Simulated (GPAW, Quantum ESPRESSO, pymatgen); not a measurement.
# RbAu: relaxed cells against the measured structure

The experiment: a structure determination of RbAu (Zeitschrift fuer Anorganische und Allgemeine Chemie 619 1095 1993; from the Crystallography Open Database) gives coordinates of symmetry Pm-3m and, in the standard setting, a = 4.0980 Å, at 293 K. Of 1 other database entry left by a screen for date, conditions and known doubts (one for each paper, copies merged, outliers from papers on other subjects dropped), 1 agrees within 0.3 % on the edges; its volume differs by +0.7 %. The calculations give a static lattice, without the thermal and zero-point expansion that the measured cell holds, so a cell somewhat smaller than measured can be the better one. How near does each level of theory come, and at what cost?

Method: plane-wave DFT, scalar-relativistic, without spin-orbit coupling; levels PBEsol, LDA, vdW-DF-cx, rVV10, rev-vdW-DF2 and PBEsol-D3(BJ), program as each step says, in Quantum ESPRESSO 7.5.

### Step 1. Set-up

The structure is cubic, space group Pm-3m (No. 221). The conventional cell has a = 4.098 Å, b = 4.098 Å, c = 4.098 Å, α = 90.00°, β = 90.00°, γ = 90.00°. Rb has 8 Au at 3.55 Å nearest. Nearest to Au lie 8 Rb at 3.55 Å. Farther neighbours are not listed.

### Step 2. PBEsol, the base run (Quantum ESPRESSO, GBRV 1.5 ultrasoft)

The work starts with PBEsol at the base settings of this series. The cutoff is 544 eV.

Input file pw.in:

```
&control
  calculation = 'vc-relax'
  pseudo_dir = './'
  outdir = './tmp'
  disk_io = 'none'
  tstress = .true.
  tprnfor = .true.
  forc_conv_thr = 3.89e-04
  etot_conv_thr = 1.0e-4
  nstep = 60
/
&system
  ibrav = 0
  nat = 2
  ntyp = 2
  ecutwfc = 40
  ecutrho = 240
  occupations = 'smearing'
  smearing = 'fd'
  degauss = 0.00367
/
&electrons
  conv_thr = 1.0e-08
  mixing_beta = 0.4
  electron_maxstep = 120
/
&ions
/
&cell
  press_conv_thr = 0.15
/
ATOMIC_SPECIES
  Rb 85.468 rb_pbesol_v1.uspp.F.UPF
  Au 196.967 au_pbesol_v1.uspp.F.UPF
CELL_PARAMETERS angstrom
  4.09800000 0.00000000 0.00000000
  0.00000000 4.09800000 0.00000000
  0.00000000 0.00000000 4.09800000
ATOMIC_POSITIONS crystal
  Rb 0.50000000 0.50000000 0.50000000
  Au 0.00000000 0.00000000 0.00000000
K_POINTS automatic
  8 8 8 0 0 0
```

Command:

```bash
$ OMP_NUM_THREADS=1 mpirun -n 4 pw.x -nk 4 -in pw.in > pw.x.log
```

Log:

```text
Program PWSCF v.7.5 starts

     This program is part of the open-source Quantum ESPRESSO suite
     for quantum simulation of materials; please cite
         "P. Giannozzi et al., J. Phys.:Condens. Matter 21 395502 (2009);
         "P. Giannozzi et al., J. Phys.:Condens. Matter 29 465901 (2017);
         "P. Giannozzi et al., J. Chem. Phys. 152 154105 (2020);
          URL
     in publications or presentations arising from this work. More details at

     Parallel version (MPI & OpenMP), running on       4 processor cores
     Number of MPI processes:                 4
     Threads/MPI process:                     1

     MPI processes distributed on     1 nodes
     1931737 MiB available memory on the printing compute node when the environment starts

     Current dimensions of program PWSCF are:
     Max number of different atomic species (ntypx) = 10
     Max number of k-points (npk) =  40000
     Max angular momentum in pseudopotentials (lmaxx) =  4
     Message from routine setup:
     using ibrav=0 with symmetry is DISCOURAGED, use correct ibrav instead

     K-points division:     npool     =       4
     Subspace diagonalization in iterative solution of the eigenvalue problem:
     a serial algorithm will be used

     G-vector sticks info
     --------------------
     sticks:   dense  smooth     PW     G-vecs:    dense   smooth      PW
     Sum        1137     761    241                29039    15895    2777

     Using Slab Decomposition

     bravais-lattice index     =            0
     lattice parameter (alat)  =       7.7441  a.u.
     unit-cell volume          =     464.4217 (a.u.)^3
     number of atoms/cell      =            2
     number of atomic types    =            2
     number of electrons       =        20.00
     number of Kohn-Sham states=           14
     kinetic-energy cutoff     =      40.0000  Ry
     charge density cutoff     =     240.0000  Ry
     scf convergence threshold =      1.0E-08
     mixing beta               =       0.4000
     number of iterations used =            8  plain     mixing
     energy convergence thresh.=      1.0E-04
     force convergence thresh. =      3.9E-04
     press convergence thresh. =      1.5E-01
     Exchange-correlation= SLA  PW   PSX  PSC
                           (   1   4  10   8   0   0   0)
     nstep                     =           60

     celldm(1)=   7.744098  celldm(2)=   0.000000  celldm(3)=   0.000000
     celldm(4)=   0.000000  celldm(5)=   0.000000  celldm(6)=   0.000000

     crystal axes: (cart. coord. in units of alat)
               a(1) = (   1.000000   0.000000   0.000000 )
               a(2) = (   0.000000   1.000000   0.000000 )
               a(3) = (   0.000000   0.000000   1.000000 )

     reciprocal axes: (cart. coord. in units 2 pi/alat)
               b(1) = (  1.000000  0.000000  0.000000 )
               b(2) = (  0.000000  1.000000  0.000000 )
               b(3) = (  0.000000  0.000000  1.000000 )

     PseudoPot. # 1 for Rb read from file:
     ./rb_pbesol_v1.uspp.F.UPF
     Pseudo is Ultrasoft + core correction, Zval =  9.0
     Generated by new atomic code, or converted to UPF format
     Using radial grid of  881 points,  6 beta functions with:
                l(1) =   0
                l(2) =   0
                l(3) =   1
                l(4) =   1
                l(5) =   2
                l(6) =   2
     Q(r) pseudized with  8 coefficients,  rinner =    1.900   1.900   1.900
                                                       1.900   1.900

     PseudoPot. # 2 for Au read from file:
     ./au_pbesol_v1.uspp.F.UPF
     Pseudo is Ultrasoft + core correction, Zval = 11.0
     Generated by new atomic code, or converted to UPF format
     Using radial grid of  985 points,  7 beta functions with:
                l(1) =   0
                l(2) =   0
                l(3) =   1
                l(4) =   1
[...]
Q(r) pseudized with  6 coefficients,  rinner =    1.900   1.900   1.900
                                                       1.900   1.900   1.900
                                                       1.900

     atomic species   valence    mass     pseudopotential
     Rb                9.00    85.46800     Rb( 1.00)
     Au               11.00   196.96700     Au( 1.00)

     48 Sym. Ops., with inversion, found

   Cartesian axes

     site n.     atom                  positions (alat units)
         1        Rb     tau(   1) = (   0.5000000   0.5000000   0.5000000  )
         2        Au     tau(   2) = (   0.0000000   0.0000000   0.0000000  )

     number of k points=    35  Fermi-Dirac smearing, width (Ry)=  0.0037
     [... k-point list left out ...]

     Dense  grid:    29039 G-vectors     FFT dimensions: (  40,  40,  40)

     Smooth grid:    15895 G-vectors     FFT dimensions: (  32,  32,  32)

     Estimated max dynamical RAM per process >      74.23 MB

     Estimated total dynamical RAM >     275.65 MB

     Check: negative core charge=   -0.000007

     Initial potential from superposition of free atoms

     starting charge      19.4941, renormalised to      20.0000

     negative rho (up, down):  7.189E-02 0.000E+00
     Starting wfcs are   19 randomized atomic wfcs

     total cpu time spent up to now is        1.3 secs
[...]
(   1   4  10   8   0   0   0)

     celldm(1)=   7.744098  celldm(2)=   0.000000  celldm(3)=   0.000000
     celldm(4)=   0.000000  celldm(5)=   0.000000  celldm(6)=   0.000000

     crystal axes: (cart. coord. in units of alat)
               a(1) = (   0.981129   0.000000   0.000000 )
               a(2) = (   0.000000   0.981129   0.000000 )
               a(3) = (   0.000000   0.000000   0.981129 )

     reciprocal axes: (cart. coord. in units 2 pi/alat)
               b(1) = (  1.019234  0.000000  0.000000 )
               b(2) = (  0.000000  1.019234  0.000000 )
               b(3) = (  0.000000  0.000000  1.019234 )

     PseudoPot. # 1 for Rb read from file:
     ./rb_pbesol_v1.uspp.F.UPF
     Pseudo is Ultrasoft + core correction, Zval =  9.0
     Generated by new atomic code, or converted to UPF format
     Using radial grid of  881 points,  6 beta functions with:
[...]
Q(r) pseudized with  8 coefficients,  rinner =    1.900   1.900   1.900
                                                       1.900   1.900

     PseudoPot. # 2 for Au read from file:
     ./au_pbesol_v1.uspp.F.UPF
     Pseudo is Ultrasoft + core correction, Zval = 11.0
     Generated by new atomic code, or converted to UPF format
     Using radial grid of  985 points,  7 beta functions with:
[...]
l(3) =   1
                l(4) =   1
                l(5) =   2
                l(6) =   2
                l(7) =   3
     Q(r) pseudized with  6 coefficients,  rinner =    1.900   1.900   1.900
                                                       1.900   1.900   1.900
                                                       1.900

     atomic species   valence    mass     pseudopotential
     Rb                9.00    85.46800     Rb( 1.00)
     Au               11.00   196.96700     Au( 1.00)

     48 Sym. Ops., with inversion, found

   Cartesian axes

     site n.     atom                  positions (alat units)
         1        Rb     tau(   1) = (   0.4905643   0.4905643   0.4905643  )
         2        Au     tau(   2) = (   0.0000000   0.0000000   0.0000000  )

     number of k points=    35  Fermi-Dirac smearing, width (Ry)=  0.0037
     [... k-point list left out ...]

     Dense  grid:    27609 G-vectors     FFT dimensions: (  40,  40,  40)

     Smooth grid:    14939 G-vectors     FFT dimensions: (  32,  32,  32)

     Estimated max dynamical RAM per process >      71.66 MB

     Estimated total dynamical RAM >     266.41 MB

     Check: negative core charge=   -0.000006

     Initial potential from superposition of free atoms

     starting charge      19.4941, renormalised to      20.0000

[...]
Starting wfcs are   19 randomized atomic wfcs

[...]
per-process dynamical memory:    60.0 Mb

     Self-consistent Calculation

[...]
total energy              =    -167.88492741 Ry
[...]
iteration # 15     ecut=    40.00 Ry     beta= 0.40
     Davidson diagonalization with overlap
     ethr =  1.03E-11,  avg # of iterations =  3.3

[...]
total cpu time spent up to now is       26.1 secs

     total energy              =    -167.88492741 Ry
     estimated scf accuracy    <       0.00000002 Ry

     iteration # 16     ecut=    40.00 Ry     beta= 0.40
     Davidson diagonalization with overlap
     ethr =  1.03E-11,  avg # of iterations =  2.0

[...]
total cpu time spent up to now is       26.3 secs

     total energy              =    -167.88492741 Ry
     estimated scf accuracy    <          9.7E-09 Ry

     iteration # 17     ecut=    40.00 Ry     beta= 0.40
     Davidson diagonalization with overlap
     ethr =  1.03E-11,  avg # of iterations =  2.0

     negative rho (up, down):  7.070E-02 0.000E+00

     total cpu time spent up to now is       26.6 secs

     total energy              =    -167.88492741 Ry
     estimated scf accuracy    <          3.1E-09 Ry

     iteration # 18     ecut=    40.00 Ry     beta= 0.40
     Davidson diagonalization with overlap
     ethr =  1.03E-11,  avg # of iterations =  1.7

     negative rho (up, down):  7.070E-02 0.000E+00

     total cpu time spent up to now is       26.8 secs

     total energy              =    -167.88492741 Ry
     estimated scf accuracy    <          1.1E-09 Ry

     iteration # 19     ecut=    40.00 Ry     beta= 0.40
     Davidson diagonalization with overlap
     ethr =  5.69E-12,  avg # of iterations =  2.0

     negative rho (up, down):  7.070E-02 0.000E+00

     total cpu time spent up to now is       27.1 secs

     End of self-consistent calculation
     [... eigenvalues left out ...]
     the Fermi energy is     6.5859 ev

!    total energy              =    -167.88492741 Ry
     estimated scf accuracy    <          3.2E-11 Ry
     smearing contrib. (-TS)   =      -0.00003330 Ry
     internal energy E=F+TS    =    -167.88489411 Ry

     The total energy is F=E-TS. E is the sum of the following terms:
     one-electron contribution =     -20.41034013 Ry
     hartree contribution      =      23.74245812 Ry
     xc contribution           =     -74.88618693 Ry
     ewald contribution        =     -96.33082517 Ry

     convergence has been achieved in  19 iterations

     negative rho (up, down):  7.070E-02 0.000E+00

     Forces acting on atoms (cartesian axes, Ry/au):

     atom    1 type  1   force =     0.00000000    0.00000000    0.00000000
     atom    2 type  2   force =     0.00000000    0.00000000    0.00000000

     Total force =     0.000000     Total SCF correction =     0.000000

     Computing stress (Cartesian axis) and pressure

     negative rho (up, down):  7.070E-02 0.000E+00
          total   stress  (Ry/bohr**3)                   (kbar)     P=        0.15
   0.00000100   0.00000000   0.00000000            0.15        0.00        0.00
   0.00000000   0.00000100   0.00000000            0.00        0.15        0.00
   0.00000000   0.00000000   0.00000100            0.00        0.00        0.15

     Message from routine punch:
     Nothing written, as per user request (disk_io='none')

     [... timings left out ...]
=------------------------------------------------------------------------------=
   JOB DONE.
=------------------------------------------------------------------------------=
```

Elapsed: 29 s, on 4 MPI ranks of Intel Xeon 6975P-C (Granite Rapids), shared host; peak memory 0.54 GiB.

Step by step:

```
step  energy less that of the first step (eV)  largest force (eV/Å)  volume (Å³)
   1                                   0.0000                0.0000        68.82
   2                                  -0.0013                0.0000        68.54
   3                                  -0.0031                0.0000        68.12
   4                                  -0.0055                0.0000        67.49
   5                                  -0.0081                0.0000        66.55
   6                                  -0.0098                0.0000        65.17
   7                                  -0.0098                0.0000        65.00
   8                                  -0.0099                0.0000        65.00
```

| conventional cell, symmetrised | before | after | change |
| --- | --- | --- | --- |
| a (Å) | 4.098 | 4.021 | -1.9 % |
| b (Å) | 4.098 | 4.021 | -1.9 % |
| c (Å) | 4.098 | 4.021 | -1.9 % |
| volume (Å³/atom) | 34.41 | 32.50 | -5.6 % |

Final coordinates:

```xyz
2
Lattice="4.0207 0.0000 0.0000 0.0000 4.0207 0.0000 0.0000 0.0000 4.0207" Properties=species:S:1:pos:R:3 pbc="T T T"
Rb    2.0103    2.0103    2.0103
Au    0.0000    0.0000    0.0000
```

Quantum ESPRESSO ends a cell relaxation with one calculation on a basis chosen anew, whose energy isn't comparable with those of the walk. The program keeps the symmetry of the start, so no distortion to lower symmetry was tested.

Conventional cell: a = 4.0207 Å (-1.89 %); volume 32.499 Å³ an atom.

PBEsol: volume error -5.6 %.

### Step 3. LDA

The local density approximation comes next; it usually gives cells that are too small.

Edit pw.in of step 2 so:

```diff
@@ -32,4 +32,4 @@
 ATOMIC_SPECIES
-  Rb 85.468 rb_pbesol_v1.uspp.F.UPF
-  Au 196.967 au_pbesol_v1.uspp.F.UPF
+  Rb 85.468 rb_lda_v1.uspp.F.UPF
+  Au 196.967 au_lda_v1.uspp.F.UPF
 CELL_PARAMETERS angstrom
```

Log:

```text
[banner, memory and clock lines left out]
Program PWSCF v.7.5 starts

          URL

     Message from routine setup:
     using ibrav=0 with symmetry is DISCOURAGED, use correct ibrav instead

     G-vector sticks info

     bravais-lattice index     =            0
     lattice parameter (alat)  =       7.7441  a.u.
     unit-cell volume          =     464.4217 (a.u.)^3
     number of atoms/cell      =            2
[...]
Computing stress (Cartesian axis) and pressure

     negative rho (up, down):  6.603E-02 0.000E+00
          total   stress  (Ry/bohr**3)                   (kbar)     P=        0.18
[...]
0.00000000   0.00000125   0.00000000            0.00        0.18        0.00
   0.00000000   0.00000000   0.00000125            0.00        0.00        0.18

     Message from routine punch:
     Nothing written, as per user request (disk_io='none')

     [... timings left out ...]
[key lines of the parts left out:]
!    total energy              =    -168.19565304 Ry
the Fermi energy is     7.2542 ev
convergence has been achieved in  15 iterations
```

Run time: 30 s. Hardware: 4 MPI ranks; peak memory 0.54 GiB.

Conventional cell: a = 3.8952 Å (-4.95 %); volume 29.551 Å³ an atom.

LDA: volume error -14.1 %, against -5.6 % for PBEsol; the edges move by 3.12 % at most.

### Step 4. vdW-DF-cx

vdW-DF-cx is a nonlocal functional that holds dispersion in the density itself; it runs on the PBE potentials.

Edit pw.in of step 3 so:

```diff
@@ -20,2 +20,3 @@
   degauss = 0.00367
+  input_dft = 'vdw-df-cx'
 /
@@ -32,4 +33,4 @@
 ATOMIC_SPECIES
-  Rb 85.468 rb_lda_v1.uspp.F.UPF
-  Au 196.967 au_lda_v1.uspp.F.UPF
+  Rb 85.468 rb_pbe_v1.uspp.F.UPF
+  Au 196.967 au_pbe_v1.uspp.F.UPF
 CELL_PARAMETERS angstrom
```

Log:

```text
[banner, memory and clock lines left out]
Program PWSCF v.7.5 starts

          URL

     IMPORTANT: XC functional enforced from input :
     Exchange-correlation= VDW-DF-CX
                           (   1   4  27   0   1   0   0)
     Any further DFT definition will be discarded
     Please, verify this is what you really want

     Message from routine setup:
     using ibrav=0 with symmetry is DISCOURAGED, use correct ibrav instead

[...]
Message from routine punch:
     Nothing written, as per user request (disk_io='none')

     [... timings left out ...]
Note: The following floating-point exceptions are signalling: IEEE_UNDERFLOW_FLAG IEEE_DENORMAL
Note: The following floating-point exceptions are signalling: IEEE_UNDERFLOW_FLAG IEEE_DENORMAL
Note: The following floating-point exceptions are signalling: IEEE_UNDERFLOW_FLAG IEEE_DENORMAL
Note: The following floating-point exceptions are signalling: IEEE_UNDERFLOW_FLAG IEEE_DENORMAL
[key lines of the parts left out:]
!    total energy              =    -167.67420082 Ry
the Fermi energy is     6.4993 ev
convergence has been achieved in  17 iterations
```

It took 55 s on 4 MPI ranks; peak memory 0.56 GiB; 3.6 min of CPU time.

Conventional cell: a = 4.0470 Å (-1.24 %); volume 33.141 Å³ an atom.

vdW-DF-cx: volume error -3.7 %, against -5.6 % for PBEsol; the edges move by 0.66 % at most.

### Step 5. PBEsol, fixed cell

Holding the measured cell shows how hard the functional pushes on it.

Edit pw.in of step 4 so:

```diff
@@ -1,3 +1,3 @@
 &control
-  calculation = 'vc-relax'
+  calculation = 'relax'
   pseudo_dir = './'
@@ -20,3 +20,2 @@
   degauss = 0.00367
-  input_dft = 'vdw-df-cx'
 /
@@ -29,8 +28,5 @@
 /
-&cell
-  press_conv_thr = 0.15
-/
 ATOMIC_SPECIES
-  Rb 85.468 rb_pbe_v1.uspp.F.UPF
-  Au 196.967 au_pbe_v1.uspp.F.UPF
+  Rb 85.468 rb_pbesol_v1.uspp.F.UPF
+  Au 196.967 au_pbesol_v1.uspp.F.UPF
 CELL_PARAMETERS angstrom
```

Log:

```text
[banner, memory and clock lines left out]
Program PWSCF v.7.5 starts

          URL

     Message from routine setup:
     using ibrav=0 with symmetry is DISCOURAGED, use correct ibrav instead

     G-vector sticks info

     bravais-lattice index     =            0
     lattice parameter (alat)  =       7.7441  a.u.
     unit-cell volume          =     464.4217 (a.u.)^3
     number of atoms/cell      =            2
[...]
bfgs converged in   1 scf cycles and   0 bfgs steps
     (criteria: energy <  1.0E-04 Ry, force <  3.9E-04 Ry/Bohr)

     End of BFGS Geometry Optimization

     Final energy             =    -167.8842016327 Ry
Begin final coordinates

ATOMIC_POSITIONS (crystal)
Rb               0.5000000000        0.5000000000        0.5000000000
Au               0.0000000000        0.0000000000        0.0000000000
End final coordinates

     Message from routine punch:
     Nothing written, as per user request (disk_io='none')

     [... timings left out ...]
[key lines of the parts left out:]
!    total energy              =    -167.88420163 Ry
the Fermi energy is     6.0246 ev
convergence has been achieved in  11 iterations
```

It took 6.1 s on 4 MPI ranks; peak memory 0.38 GiB.

Fixed cell: the pressure is -0.8 GPa, so this level wants a smaller cell.

[end of part 1 of 2]

[Logs are printed without paths, hosts, clocks, repeated set-up lines and the standing remarks that a program may print on its own settings, such as how far it seeks lower states.]

[Hosts, paths, dates, database ids (printed as entryN), source tags and the programs' standing remarks are cut or masked in the printed files.]

[Quantum ESPRESSO's closing line is left out.]
